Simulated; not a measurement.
**InTe (Fm-3m): phonons along a line and the smearing**

Does InTe (Fm-3m) have a Kohn anomaly or a soft branch that a wide smearing hides?

Method: DFT PBEsol, scalar-relativistic, plane waves, PAW.

### Step 1. Set-up

The structure is cubic, space group Fm-3m (No. 225). The conventional cell has a = 6.160 Å, b = 6.160 Å, c = 6.160 Å, α = 90.00°, β = 90.00°, γ = 90.00°. Nearest to In lie 6 Te at 3.08 Å. Nearest to Te lie 6 In at 3.08 Å. Farther neighbours and most contacts between anions are not listed.

Structure file:

```cif
data_structure
_symmetry_space_group_name_H-M 'P 1'
_symmetry_Int_Tables_number 1
_cell_length_a 4.3558
_cell_length_b 4.3558
_cell_length_c 4.3558
_cell_angle_alpha 60.000
_cell_angle_beta 60.000
_cell_angle_gamma 60.000
_cell_volume 58.44
loop_
_atom_site_label
_atom_site_type_symbol
_atom_site_fract_x
_atom_site_fract_y
_atom_site_fract_z
_atom_site_occupancy
In1 In 0.00000 0.00000 0.00000 1
Te2 Te 0.50000 0.50000 0.50000 1
```

### Step 2. Relaxing cell and atoms

Lattice constant and positions set the bands and the force constants, so the cell is relaxed first.

Contents of input.yaml:

```yaml
crystal:
  lattice:
    - [0.0, 3.08, 3.08]
    - [3.08, 0.0, 3.08]
    - [3.08, 3.08, 0.0]
  atoms:
    - { symbol: In, position: [0.0, 0.0, 0.0] }
    - { symbol: Te, position: [0.5, 0.5, 0.5] }
kpoints:
  mp_grid: { grid: [8, 8, 8] }
hamiltonian:
  xc: pbesol
scf:
  occupations: { method: gaussian, width: 0.1 }
output:
  forces: true
  stress: true
  eigenvalues: true
relax:
  adjacent_minimum: "off"
  f_tol: 0.005
  max_steps: 80
  cell: { stress_tol: 0.05 }
```

Started as:

```sh
dft run input.yaml --threads 4 --pin off --max-ram 8192MiB --backend cpu --events-out ev --progress --plain --runs-dir out
```

Then come: wavevectors along a line: Fermi–Dirac smearing of 0.1 eV; wavevectors along a line: Fermi–Dirac smearing of 0.25 eV; wavevectors along a line: Fermi–Dirac smearing of 0.04 eV; phonons along a line: Methfessel–Paxton smearing of 0.2 eV; smearing and the soft branch.

Q: Predict the lowest branch at the last solved point, Fermi–Dirac 0.1 eV; lowest branch at the last solved point, Fermi–Dirac 0.25 eV; lowest branch at the last solved point, Fermi–Dirac 0.04 eV; and lowest branch at the last solved point, Methfessel–Paxton 0.2 eV.

No branch softens by more than 4 % of the top frequency as the smearing narrows, so no anomaly that hangs on the smearing shows at these points. The line holds 5 wavevectors, so a narrow dip between them would be missed. Between Fermi–Dirac 0.25 eV and Fermi–Dirac 0.04 eV the largest change, with modes counted by rank of frequency, is in mode 6 at |q| = 0.892 Å⁻¹, from 116 to 112 cm⁻¹. Where branches cross, a count by rank can hide a softening. At the narrowest width the k mesh may not resolve the Fermi surface, so part of the change can be mesh noise.

| Quantity | Value |
| --- | --- |
| phonon run of the rows without a label of their own | PBEsol, k 16×16×16 |
| lowest branch at the last solved point, Fermi–Dirac 0.1 eV | 32.4 cm⁻¹ at \|q\| = 0.892 Å⁻¹ |
| lowest branch at the last solved point, Fermi–Dirac 0.25 eV | 32.7 cm⁻¹ at \|q\| = 0.892 Å⁻¹ |
| lowest branch at the last solved point, Fermi–Dirac 0.04 eV | 31.4 cm⁻¹ at \|q\| = 0.892 Å⁻¹ |
| lowest branch at the last solved point, Methfessel–Paxton 0.2 eV | 31.2 cm⁻¹ at \|q\| = 0.892 Å⁻¹ |

Wall times in the study that this comes from, which may hold more runs than are used here (PBEsol, InTe, 2 atoms, cutoff 420 eV), all on 4 threads of Arm Neoverse V1, shared host:

| run | k-mesh | runs | wall time |
| --- | --- | --- | --- |
| cell relaxation | 8×8×8 | 1 | 2.3 s |
| DFPT phonons | 16×16×16 | 4 | 6.5 to 6.7 min each |

[Logs are printed without paths, hosts, clocks, repeated set-up lines and the standing remarks that a program may print on its own settings, such as how far it seeks lower states.]

[Hosts, paths, dates, database ids (printed as entryN), source tags and the programs' standing remarks are cut or masked in the printed files.]
